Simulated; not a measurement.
## Magnetic state of hypothetical Mn3AlP from several starts

Wanted: the moments of hypothetical Mn3AlP and the energy of each order that was tried.

Method: PBE; plane-wave spin-polarised DFT, collinear, default PAW files, relaxation of atoms and cell.

**1. Starting point**

It takes space group Pm-3m (No. 221, cubic). The conventional cell has a = 3.992 Å, b = 3.992 Å, c = 3.992 Å, α = 90.00°, β = 90.00°, γ = 90.00°. Nearest to Al lie 12 Mn at 2.82 Å. Mn has 2 P at 2.00 Å and 8 Mn at 2.82 Å and 4 Al at 2.82 Å nearest. Nearest to P lie 6 Mn at 2.00 Å. invented: InCo3N (Pm-3m) with P for N, Mn for Co, Al for In. Farther neighbours are not listed.

Coordinates:

```cif
data_structure
_symmetry_space_group_name_H-M 'P 1'
_symmetry_Int_Tables_number 1
_cell_length_a 3.9923
_cell_length_b 3.9923
_cell_length_c 3.9923
_cell_angle_alpha 90.000
_cell_angle_beta 90.000
_cell_angle_gamma 90.000
_cell_volume 63.63
loop_
_atom_site_label
_atom_site_type_symbol
_atom_site_fract_x
_atom_site_fract_y
_atom_site_fract_z
_atom_site_occupancy
Al1 Al 0.00000 0.00000 0.00000 1
Mn2 Mn 0.50000 0.50000 0.00000 1
Mn3 Mn 0.50000 0.00000 0.50000 1
Mn4 Mn 0.00000 0.50000 0.50000 1
P5 P 0.50000 0.50000 0.50000 1
```

**2. A first, coarse relaxation**

Cell and atoms are relaxed together, until forces and stress fall under their thresholds.

The input, input.yaml:

```yaml
crystal:
  lattice:
    - [3.992303, 0.0, 0.0]
    - [0.0, 3.992303, 0.0]
    - [0.0, 0.0, 3.992303]
  atoms:
    - { symbol: Al, position: [0.0, 0.0, 0.0] }
    - { symbol: Mn, position: [0.5, 0.5, 0.0], spin: 3.5 }
    - { symbol: Mn, position: [0.5, 0.0, 0.5], spin: 3.5 }
    - { symbol: Mn, position: [0.0, 0.5, 0.5], spin: 3.5 }
    - { symbol: P, position: [0.5, 0.5, 0.5] }
magnetization:
  spin_polarized: true
kpoints:
  mp_grid: { grid: [8, 8, 8] }
hamiltonian:
  xc: pbe
scf:
  occupations: { method: fermi_dirac, width: 0.05 }
  lower_state_search: "off"
relax:
  adjacent_minimum: "off"
  f_tol: 0.05
  max_steps: 40
  cell: { stress_tol: 0.5 }
```

Run with:

```
$ dft run input.yaml --threads 2 --pin off --max-ram 5120MiB --backend cpu --events-out ev --progress --plain --runs-dir out
```

Numbers of over 12 decimals in the logs are rounded to 6 here.

Log:

```text
Engine: dft, aarch64-unknown-linux-gnu
Pseudopotentials: kind: paw
Pseudopotential: Al, paw, valence charge 3, recommended cutoff 420 eV (normal), Al.paw
Pseudopotential: Mn, paw, valence charge 15, recommended cutoff 420 eV (normal), Mn.paw
Pseudopotential: P, paw, valence charge 5, recommended cutoff 420 eV (normal), P.paw
Functional definition: PBE
  parameter kappa = 0.804
  parameter beta = 0.066725
  exchange = pbe_x(kappa = kappa, mu = beta*pi^2/3)
  correlation = pbe_c(beta = beta)
Crystal: 5 atoms, lattice volume = 63.631 Å³
Basis set: ecut = 420 eV, 1237 PW (Γ), exchange–correlation on 54×54×54 points (8 copies of the dense FFT grid, shifted against one another)
Bands: 39, of which v1, the nominal top of the filled ones, is band 27 counted from 1 (26 counted from 0)
Symmetry: 48 space group operations
Space group: Pm-3m (ITA 221), of the structure as read, at distance tolerance 4.0e-5 Å
Magnetic group: BNS 221.92 (UNI 1594), of the structure as read, at distance tolerance 4.0e-5 Å
k-points: 35 of 512
Non-local potential: Al, projectors of the file, l = 0: 2, l = 1: 2, l = 2: 1
Non-local potential: Mn, projectors of the file, l = 0: 3, l = 1: 2, l = 2: 3, l = 3: 1
Non-local potential: P, projectors of the file, l = 0: 2, l = 1: 2, l = 2: 2
PAW form: soft (Blöchl's): semilocal exchange-correlation on the pseudo side does not see the compensation charge
PAW one-centre angular grid: Al, 110 points (default); XC on 64 Gauss nodes
PAW one-centre angular grid: Mn, 590 points (default); XC on 64 Gauss nodes
PAW one-centre angular grid: P, 110 points (default); XC on 64 Gauss nodes
Initial density: superposition of atomic densities (chi_scale 0.1, normalization cell, long waves kept (reshape's long-wave potential 0.00 eV rms))
Starting moments: Σ|m| = 10.5 μB on 3 of 5 sites
Initial wavefunctions: pseudopotential atomic-orbital guess
Functional: x = pbe(κ = 0.804, μ = 0.219515), c = pbe(β = 0.066725)
SCF iter   1: F=—  HF=-12988.630289 eV  |F-HF|=—  |Δ(HF+E_count)|=         —  Δρ=8.37e-2 (↑3.79e-2 ↓8.37e-2)  dr2=5.73e0  dr2_m=1.77e0  M=7.471 μB ∫|m|=8.126 μB  β_m=0.30  ethr=3.10e-3  ⟨swp⟩=7.2  Hψ=12052  notcnv=0  defer=1
preconditioner: auto → Kerker (q_TF=auto, 2.646 Å⁻¹)  [metal: Δε(μ)=0.006 eV  Ē_g=8.280 eV  σ=0.050 eV  W_gap=0.03  n_scr=18 (ndim 8)  ℏωp=25.1 eV  f_vac=0.000  D(μ)=4.79/eV (n_scr^D=56)]
spin=Collinear: Kerker preconditioning applied to the charge; magnetization (m = ρ↑ − ρ↓) channel mixes plain (no charge-response kernel on spin).
SCF iter   2: F=—  HF=-12988.012244 eV  |F-HF|=—  |Δ(HF+E_count)|=   6.18e-1  Δρ=6.58e-2 (↑5.16e-2 ↓6.58e-2)  dr2=2.56e0  dr2_m=1.83e0  M=7.322 μB ∫|m|=8.058 μB  β_m=0.30  ethr=3.10e-3  ⟨swp⟩=3.2  Hψ=4504  notcnv=0  defer=249
Mixer restart at iter 2: flushing history
spin-set hold released at iteration 2 (the charge has settled, or the pull on large starting moments outlasts its swing): the magnetisation degrees of freedom join the quasi-Newton model from the next iteration; the mixer history was flushed
SCF iter   3: F=—  HF=-12987.951053 eV  |F-HF|=—  |Δ(HF+E_count)|=   6.12e-2  Δρ=5.58e-2 (↑4.95e-2 ↓5.58e-2)  dr2=1.52e0  dr2_m=1.50e0  M=6.871 μB ∫|m|=7.666 μB  β_m=0.36  ethr=3.10e-3  ⟨swp⟩=2.0  Hψ=2996  notcnv=0  defer=249
SCF iter   4: F=—  HF=-12988.134514 eV  |F-HF|=—  |Δ(HF+E_count)|=   1.83e-1  Δρ=4.08e-2 (↑2.94e-2 ↓4.08e-2)  dr2=3.33e-1  dr2_m=6.94e-1  M=5.260 μB ∫|m|=6.203 μB  β_m=0.68  ethr=2.87e-3  ⟨swp⟩=2.8  Hψ=4110  notcnv=0  defer=262
SCF iter   5: F=—  HF=-12988.555136 eV  |F-HF|=—  |Δ(HF+E_count)|=   4.21e-1  Δρ=3.31e-2 (↑3.31e-2 ↓1.41e-2)  dr2=7.86e-1  dr2_m=1.92e-1  M=3.245 μB ∫|m|=3.993 μB  β_m=0.79  ethr=6.29e-4  ⟨swp⟩=3.6  Hψ=5135  notcnv=0  defer=261
[...]
SCF iter  12: F=—  HF=-12988.546301 eV  |F-HF|=—  |Δ(HF+E_count)|=   1.51e-6  Δρ=2.88e-5 (↑2.88e-5 ↓1.47e-5)  dr2=2.01e-7  dr2_m=2.33e-7  M=2.821 μB ∫|m|=3.215 μB  β_m=0.97  ethr=1.23e-9  ⟨swp⟩=2.3  Hψ=4340  notcnv=0  defer=227
SCF iter  13: F=-12988.546301 eV  HF=-12988.546301 eV  |F-HF|=1.94e-9  |Δ(HF+E_count)|=   4.51e-8  Δρ=4.29e-6 (↑4.29e-6 ↓1.61e-6)  dr2=5.09e-9  dr2_m=3.13e-9  M=2.821 μB ∫|m|=3.216 μB  ethr=1.89e-10  ⟨swp⟩=4.2  Hψ=8243  notcnv=0
SCF 1 converged in 13 iterations: F = -12988.546301 eV  dr2 = 5.09e-9
[...]
relax step   1: F+E_penalty+E_count = -12988.54630132 eV  Δ(F+E_penalty+E_count) = +0.000e0 eV  max|allowed force component| = 5.777e-29 eV/Å  Δτ_max = 0.0000 Å  P = +17.103 GPa  Ω = 63.631 Å³  (13 SCF iters, dr2 threshold 1.00e-7 eV, accepted)
[...]
relax step   2: F+E_penalty+E_count = -12988.84243872 eV  Δ(F+E_penalty+E_count) = -2.961e-1 eV  max|allowed force component| = 3.029e-29 eV/Å  Δτ_max = 0.0000 Å  P = +2.004 GPa  Ω = 68.919 Å³  energy of the carried Pulay correction = -1.806e-3 eV  (9 SCF iters, dr2 threshold 5.00e-7 eV, accepted)
[...]
relax step   4: F+E_penalty+E_count = -12988.85083189 eV  Δ(F+E_penalty+E_count) = -3.190e-3 eV  max|allowed force component| = 1.581e-28 eV/Å  Δτ_max = 0.0000 Å  P = +0.366 GPa  Ω = 69.687 Å³  stress off target by 3.66e-1 GPa  SCF on the basis re-selected at this cell (its energy is not comparable with the rows above)  (4 SCF iters)
basis re-selected at this cell: Δ(F+E_penalty+E_count) = -3.190e-3 eV, ΔP = +0.078 GPa vs the last step (what re-selecting the basis moved, of the pressure what is left beyond the Pulay correction that the steps carried, after the strain that the cell walked since its last selection, with what the two solves' SCF thresholds leave and, on support functions, any second-order correction that the steps lacked; it is no measure of the basis error at this ecutwfc). The dense FFT grid was sized anew with the basis: this SCF ran on 30×30×30 points, the steps before it on 27×27×27, so part of this shift can come from that change (see relax.cell in the input reference). [rest of the remark cut]
SCF converged after 4 iterations
Magnetization: 3.1940 μB (28.0970 up, 24.9030 down)
Absolute magnetization: 3.7348 μB (∫|ρ↑−ρ↓|, with the PAW one-centre terms)
Spin contamination: 0.0570 ħ² per cell (⟨S²⟩ above its minimum at these occupations)
Per-site moments (μB) at R_I (Å): [(-0.100294, 1.200309), (1.027893, 0.848747), (1.027893, 0.848747), (1.027893, 0.848747), (-0.058221, 0.848747)]
Free energy (F): -12988.850832 eV
Harris-Foulkes:  -12988.850832 eV  (|F-HF|=5.11e-10)
Internal energy: -12988.825993 eV  (E = F + TS)
E sigma→0 (E₀):  -12988.838412 eV
Entropy (-TS):   -0.024839 eV (-4.968 meV/atom)
Fermi energy:    12.963878 eV
--- Per-component energies (eV) ---
  E_band       = -736.772619
  E_kinetic    = 1029.111441
  E_local      = -7133.616300  (includes V_loc(G=0)·N_el)
  E_nonlocal   = 767.372954
  E_hartree    = 3022.668371
  E_xc         = -447.265520
  E_vxc        = -532.974671  (∫ρ·V_xc dr)
  E_paw        = -4938.844456  (= ΣΔE_a)
  E_vpaw       = -912.002450  (= ΣTr[D̂ρ^β])
  E_aug_tail   = -0.000027  (compensation charges beyond the density's cutoff)
  E_ewald      = -5288.252456
  E_smearing   = -0.024839  (= −TS)
  E_closure    = -0.000000  (closes the sum)
  Σ components = -12988.850832   (vs F -12988.850832, Δ=0.00e0)
--- Forces (eV/Å), atoms counted from 1 ---
  atom   1  Al     0.00000000     0.00000000     0.00000000
  atom   2  Mn     0.00000000    -0.00000000    -0.00000000
  atom   3  Mn    -0.00000000    -0.00000000     0.00000000
  atom   4  Mn    -0.00000000    -0.00000000    -0.00000000
  atom   5  P      0.00000000    -0.00000000    -0.00000000
  max |Σ_I F_I| component: 1.35e-28 eV/Å
--- Stress (GPa, compression-positive) ---
        0.366192      -0.000000       0.000000
       -0.000000       0.366192      -0.000000
       -0.000000      -0.000000       0.366192
  P = ⅓ Tr σ = 0.3662 GPa (3.662 kbar)
--- Relaxed structure (3 steps of the walk, 3 accepted, 1 SCFs on fresh bases) ---
  F+E_penalty+E_count = -12988.85083189 eV   max|allowed force component| = 1.581e-28 eV/Å   (the final SCF, on the basis selected at the relaxed cell)
  cell:  # Å, volume = 69.6871 Å³
    - [4.115135, 0, 0]
    - [0, 4.115135, 0]
    - [0, 0, 4.115135]
  atoms:
    - { symbol: Al, position: [0, 0, 0] }
    - { symbol: Mn, position: [0.500000, 0.500000, 0] }
    - { symbol: Mn, position: [0.500000, 0, 0.500000] }
    - { symbol: Mn, position: [0, 0.500000, 0.500000] }
    - { symbol: P, position: [0.500000, 0.500000, 0.500000] }
```

Run time: 20 s. Hardware: 2 threads of Arm Neoverse V2, shared host; peak memory 0.45 GiB; 39 s of CPU time.

Relaxation path:

```csv
step,energy less that of the first step (eV),largest force component (eV/Å),pressure (GPa),volume (Å³)
1,0.0000,0.0000,17.10,63.63
2,-0.2961,0.0000,2.00,68.92
3,-0.3013,0.0000,0.29,69.69
4*,-0.3045,0.0000,0.37,69.69
```

Relaxation steps marked * repeat the geometry before them on a plane-wave basis chosen anew for their cell, so energy and pressure can jump there.

The run keeps the 48 symmetry operations that it works with, so distortions that break them were not tested.

```csv
"conventional cell, symmetrised",before,after,change
a (Å),3.992,4.115,+3.1 %
b (Å),3.992,4.115,+3.1 %
c (Å),3.992,4.115,+3.1 %
volume (Å³/atom),12.73,13.94,+9.5 %
```

The relaxed structure:

```cif
data_structure
_symmetry_space_group_name_H-M 'P 1'
_symmetry_Int_Tables_number 1
_cell_length_a 4.1151
_cell_length_b 4.1151
_cell_length_c 4.1151
_cell_angle_alpha 90.000
_cell_angle_beta 90.000
_cell_angle_gamma 90.000
_cell_volume 69.69
loop_
_atom_site_label
_atom_site_type_symbol
_atom_site_fract_x
_atom_site_fract_y
_atom_site_fract_z
_atom_site_occupancy
Al1 Al 0.00000 0.00000 0.00000 1
Mn2 Mn 0.50000 0.50000 0.00000 1
Mn3 Mn 0.50000 0.00000 0.50000 1
Mn4 Mn 0.00000 0.50000 0.50000 1
P5 P 0.50000 0.50000 0.50000 1
```

The relaxation ends with a pressure of 0.37 GPa.

**3. Relaxing the structure**

This relaxation starts from the cell in which the run before ended, with a plane-wave basis chosen for that cell.

input.yaml, the sections that differ from step 2:

```yaml
crystal:
  lattice:
    - [4.11513455, 0.0, 0.0]
    - [0.0, 4.11513455, 0.0]
    - [0.0, 0.0, 4.11513455]
  atoms:
    - { symbol: Al, position: [0.0, 0.0, 0.0] }
    - { symbol: Mn, position: [0.5, 0.5, 0.0], spin: 3.5 }
    - { symbol: Mn, position: [0.5, 0.0, 0.5], spin: 3.5 }
    - { symbol: Mn, position: [0.0, 0.5, 0.5], spin: 3.5 }
    - { symbol: P, position: [0.5, 0.5, 0.5] }
kpoints:
  mp_grid: { grid: [12, 12, 12] }
relax:
  adjacent_minimum: "off"
  f_tol: 0.01
  max_steps: 60
  cell: {}
# magnetization, hamiltonian, scf: as in step 2
```

Log:

```text
[...]
Crystal: 5 atoms, lattice volume = 69.687 Å³
Basis set: ecut = 420 eV, 1357 PW (Γ), exchange–correlation on 60×60×60 points (8 copies of the dense FFT grid, shifted against one another)
Bands: 39, of which v1, the nominal top of the filled ones, is band 27 counted from 1 (26 counted from 0)
Symmetry: 48 space group operations
[...]
k-points: 84 of 1728
[...]
Starting moments: Σ|m| = 10.5 μB on 3 of 5 sites
[...]
SCF iter   1: F=—  HF=-12989.522432 eV  |F-HF|=—  |Δ(HF+E_count)|=         —  Δρ=7.06e-2 (↑2.89e-2 ↓7.06e-2)  dr2=6.11e0  dr2_m=1.03e0  M=8.025 μB ∫|m|=8.699 μB  β_m=0.30  ethr=3.10e-3  ⟨swp⟩=7.0  Hψ=28369  notcnv=0  defer=7
[...]
SCF iter  19: F=-12988.850930 eV  HF=-12988.850930 eV  |F-HF|=8.77e-10  |Δ(HF+E_count)|=   2.91e-8  Δρ=8.41e-7 (↑7.04e-7 ↓8.41e-7)  dr2=1.19e-9  dr2_m=1.54e-11  M=3.173 μB ∫|m|=3.712 μB  ethr=1.88e-11  ⟨swp⟩=2.0  Hψ=21560  notcnv=0
SCF 1 converged in 19 iterations: F = -12988.850930 eV  dr2 = 1.19e-9
[...]
relax step   1: F+E_penalty+E_count = -12988.85093043 eV  Δ(F+E_penalty+E_count) = +0.000e0 eV  max|allowed force component| = 4.641e-28 eV/Å  Δτ_max = 0.0000 Å  P = +0.325 GPa  Ω = 69.687 Å³  (19 SCF iters, dr2 threshold 1.00e-7 eV, accepted)
[...]
relax step   2: F+E_penalty+E_count = -12988.85104292 eV  Δ(F+E_penalty+E_count) = -1.125e-4 eV  max|allowed force component| = 2.177e-29 eV/Å  Δτ_max = 0.0000 Å  P = +0.039 GPa  Ω = 69.821 Å³  energy of the carried Pulay correction = -3.976e-5 eV  (6 SCF iters, dr2 threshold 2.64e-7 eV, accepted)
[...]
relax step   3: F+E_penalty+E_count = -12988.85106891 eV  Δ(F+E_penalty+E_count) = -2.600e-5 eV  max|allowed force component| = 1.356e-29 eV/Å  Δτ_max = 0.0000 Å  P = +0.040 GPa  Ω = 69.821 Å³  stress off target by 4.01e-2 GPa  SCF on the basis re-selected at this cell (its energy is not comparable with the rows above)  (6 SCF iters)
[...]
SCF converged after 6 iterations
Magnetization: 3.1822 μB (28.0911 up, 24.9089 down)
Absolute magnetization: 3.7250 μB (∫|ρ↑−ρ↓|, with the PAW one-centre terms)
[...]
Per-site moments (μB) at R_I (Å): [(-0.100724, 1.201079), (1.025137, 0.849291), (1.025137, 0.849291), (1.025137, 0.849291), (-0.058232, 0.849291)]
Free energy (F): -12988.851069 eV
[...]
Internal energy: -12988.825847 eV  (E = F + TS)
E sigma→0 (E₀):  -12988.838458 eV
Entropy (-TS):   -0.025222 eV (-5.044 meV/atom)
Fermi energy:    12.934115 eV
[...]
--- Stress (GPa, compression-positive) ---
        0.040113      -0.000000      -0.000000
       -0.000000       0.040113       0.000000
       -0.000000       0.000000       0.040113
  P = ⅓ Tr σ = 0.0401 GPa (0.401 kbar)
--- Relaxed structure (2 steps of the walk, 2 accepted, 1 SCFs on fresh bases) ---
[...]
cell:  # Å, volume = 69.8213 Å³
    - [4.117775, 0, 0]
    - [0.0, 4.117775, 0.0]
    - [0, 0.0, 4.117775]
  atoms:
    - { symbol: Al, position: [0, 0, 0] }
    - { symbol: Mn, position: [0.5, 0.5, 0] }
    - { symbol: Mn, position: [0.5, 0, 0.5] }
    - { symbol: Mn, position: [0, 0.5, 0.5] }
    - { symbol: P, position: [0.5, 0.5, 0.5] }
```

Elapsed: 46 s, on 2 threads; peak memory 0.6 GiB; 89 s of CPU time.

Little changed from the start: no atom moved by 0.005 Å and no cell edge by 0.1 %.

**4. Order 1, typed as ferro +++**

A self-consistent run from these starting moments shows which magnetic state they lead to.

All moments start parallel, the simplest order.

input.yaml, the sections that differ from step 3:

```yaml
crystal:
  lattice:
    - [4.11777541, 0.0, 0.0]
    - [0.0, 4.11777541, 0.0]
    - [0.0, 0.0, 4.11777541]
  atoms:
    - { symbol: Al, position: [0.0, 0.0, 0.0] }
    - { symbol: Mn, position: [0.5, 0.5, 0.0], spin: 3.5 }
    - { symbol: Mn, position: [0.5, 0.0, 0.5], spin: 3.5 }
    - { symbol: Mn, position: [0.0, 0.5, 0.5], spin: 3.5 }
    - { symbol: P, position: [0.5, 0.5, 0.5] }
checkpoint:
  write: ground.run
  compress: false
  write_wavefunctions: false
  write_every: 100000
# magnetization, kpoints, hamiltonian, scf: as in step 3
# relax: removed
```

Log:

```text
[...]
Crystal: 5 atoms, lattice volume = 69.821 Å³
Basis set: ecut = 420 eV, 1357 PW (Γ)
Bands: 39, of which v1, the nominal top of the filled ones, is band 27 counted from 1 (26 counted from 0)
Symmetry: 48 space group operations
[...]
k-points: 84 of 1728
[...]
Starting moments: Σ|m| = 10.5 μB on 3 of 5 sites
[...]
SCF iter   1: F=—  HF=-12989.535682 eV  |F-HF|=—  |Δ(HF+E_count)|=         —  Δρ=7.03e-2 (↑2.88e-2 ↓7.03e-2)  dr2=6.12e0  dr2_m=1.01e0  M=8.036 μB ∫|m|=8.711 μB  β_m=0.30  ethr=3.10e-3  ⟨swp⟩=7.0  Hψ=28345  notcnv=0  defer=6
[...]
SCF iter  17: F=-12988.851089 eV  HF=-12988.851089 eV  |F-HF|=6.13e-10  |Δ(HF+E_count)|=   1.49e-9  Δρ=1.45e-6 (↑1.45e-6 ↓6.09e-7)  dr2=7.58e-10  dr2_m=5.70e-10  M=3.182 μB ∫|m|=3.725 μB  ethr=6.46e-11  ⟨swp⟩=1.1  Hψ=14873  notcnv=0
SCF 1 converged in 17 iterations: F = -12988.851089 eV  dr2 = 7.58e-10
[...]
SCF converged after 17 iterations
an eigenvalue changed by more than its tolerance at an iteration that met the thresholds in force, so the SCF went on 1 time: the last check found none over its tolerance
Magnetization: 3.1822 μB (28.0911 up, 24.9089 down)
Absolute magnetization: 3.7250 μB (∫|ρ↑−ρ↓|, with the PAW one-centre terms)
[...]
Per-site moments (μB) at R_I (Å): [(-0.100716, 1.201079), (1.025128, 0.849291), (1.025128, 0.849291), (1.025128, 0.849291), (-0.058231, 0.849291)]
Free energy (F): -12988.851089 eV
[...]
Internal energy: -12988.825868 eV  (E = F + TS)
E sigma→0 (E₀):  -12988.838479 eV
Entropy (-TS):   -0.025221 eV (-5.044 meV/atom)
Fermi energy:    12.934118 eV
[...]
```

The job ended after 23 s (2 threads; peak memory 0.57 GiB; 44 s of CPU time).

The column dr2 measures how far the density is from self-consistency, as an energy; F and HF (Harris–Foulkes) agree once it is small.

Site moment by atom:

```csv
atom,site moment (μB)
Al1,-0.10
Mn2,1.03
Mn3,1.03
Mn4,1.03
P5,-0.06
```

The run ends ferromagnetic, with moments up to 1.03 μB.

**5. Order 2, typed as antiferro q=(1/2,1/2,1/2) +−+−+−**

Wavevectors q are in fractions of the reciprocal vectors of the first cell as typed.

Opposed moments come next; the k mesh has the same density, so that energies compare.

The cell is doubled to 10 atoms to hold this order.

input.yaml, the sections that differ from step 4:

```yaml
crystal:
  lattice:
    - [8.23555082, 0.0, 0.0]
    - [4.11777541, 4.11777541, 0.0]
    - [4.11777541, 0.0, 4.11777541]
  atoms:
    - { symbol: Al, position: [0.0, 0.0, 0.0] }
    - { symbol: Al, position: [0.5, 0.0, 0.0] }
    - { symbol: Mn, position: [0.0, 0.5, 0.0], spin: 3.5 }
    - { symbol: Mn, position: [0.5, 0.5, 0.0], spin: -3.5 }
    - { symbol: Mn, position: [0.0, 0.0, 0.5], spin: 3.5 }
    - { symbol: Mn, position: [0.5, 0.0, 0.5], spin: -3.5 }
    - { symbol: Mn, position: [0.5, 0.5, 0.5], spin: 3.5 }
    - { symbol: Mn, position: [0.0, 0.5, 0.5], spin: -3.5 }
    - { symbol: P, position: [0.75, 0.5, 0.5] }
    - { symbol: P, position: [0.25, 0.5, 0.5] }
kpoints:
  mp_grid: { grid: [6, 12, 12] }
# magnetization, hamiltonian, scf, checkpoint: as in step 4
```

Log:

```text
[...]
Crystal: 10 atoms, lattice volume = 139.643 Å³
Basis set: ecut = 420 eV, 2733 PW (Γ)
Bands: 77, of which v1, the nominal top of the filled ones, is band 53 counted from 1 (52 counted from 0)
Symmetry: 12 space group operations
[...]
k-points: 98 of 864
[...]
Starting moments: Σ|m| = 21 μB on 6 of 10 sites
Starting magnetic order: antiferromagnet; a translation exchanges its spin sublattices: spin-degenerate at every k-point
[...]
SCF iter   1: F=—  HF=-25979.348444 eV  |F-HF|=—  |Δ(HF+E_count)|=         —  Δρ=5.88e-2 (↑5.88e-2 ↓5.88e-2)  dr2=1.26e1  dr2_m=2.57e0  M=0.000 μB ∫|m|=16.931 μB  β_m=0.30  ethr=3.10e-3  ⟨swp⟩=5.9  Hψ=30401  notcnv=0  defer=279
[...]
SCF iter  14: F=-25977.855574 eV  HF=-25977.855574 eV  |F-HF|=5.42e-10  |Δ(HF+E_count)|=   3.81e-7  Δρ=2.64e-6 (↑2.64e-6 ↓2.64e-6)  dr2=2.83e-9  dr2_m=7.03e-9  M=0.000 μB ∫|m|=10.016 μB  ethr=9.43e-11  ⟨swp⟩=1.6  Hψ=23928  notcnv=0
SCF 1 converged in 14 iterations: F = -25977.855574 eV  dr2 = 2.83e-9
[...]
SCF converged after 14 iterations
Magnetization: 0.0000 μB (53.0000 up, 53.0000 down)
Absolute magnetization: 10.0183 μB (∫|ρ↑−ρ↓|, with the PAW one-centre terms)
[...]
Per-site moments (μB) at R_I (Å): [(0.000668926, 1.201079), (-0.000668926, 1.201079), (1.390753, 0.849291), (-1.390753, 0.849291), (1.390753, 0.849291), (-1.390753, 0.849291), (1.390753, 0.849291), (-1.390753, 0.849291), (-2.2669284857515773e-16, 0.849291), (3.601108435632059e-17, 0.849291)]
Free energy (F): -25977.855574 eV
[...]
Internal energy: -25977.803927 eV  (E = F + TS)
E sigma→0 (E₀):  -25977.829751 eV
Entropy (-TS):   -0.051647 eV (-5.165 meV/atom)
Fermi energy:    13.104531 eV
[...]
```

Elapsed: 43 s, on 2 threads; peak memory 1.4 GiB.

Site moment by atom:

```csv
atom,site moment (μB)
Al1,0.00
Al2,0.00
Mn3,1.39
Mn4,-1.39
Mn5,1.39
Mn6,-1.39
Mn7,1.39
Mn8,-1.39
P9,0.00
P10,0.00
```

The run ends antiferromagnetic, with moments up to 1.39 μB, 15.3 meV an atom below the first run in free energy.

[end of part 1 of 2]

[Logs and program files are shortened in this print: banners, set-up blocks, solver, clock and traceback lines can be left out without a mark of their own.]

[Logs are printed without paths, hosts, clocks, repeated set-up lines and the standing remarks that a program may print on its own settings, such as how far it seeks lower states.]

[Hosts, paths, dates, database ids (printed as entryN), source tags and the programs' standing remarks are cut or masked in the printed files.]

[Where a cell is said to come from a database of computed structures, the database is the Materials Project.]
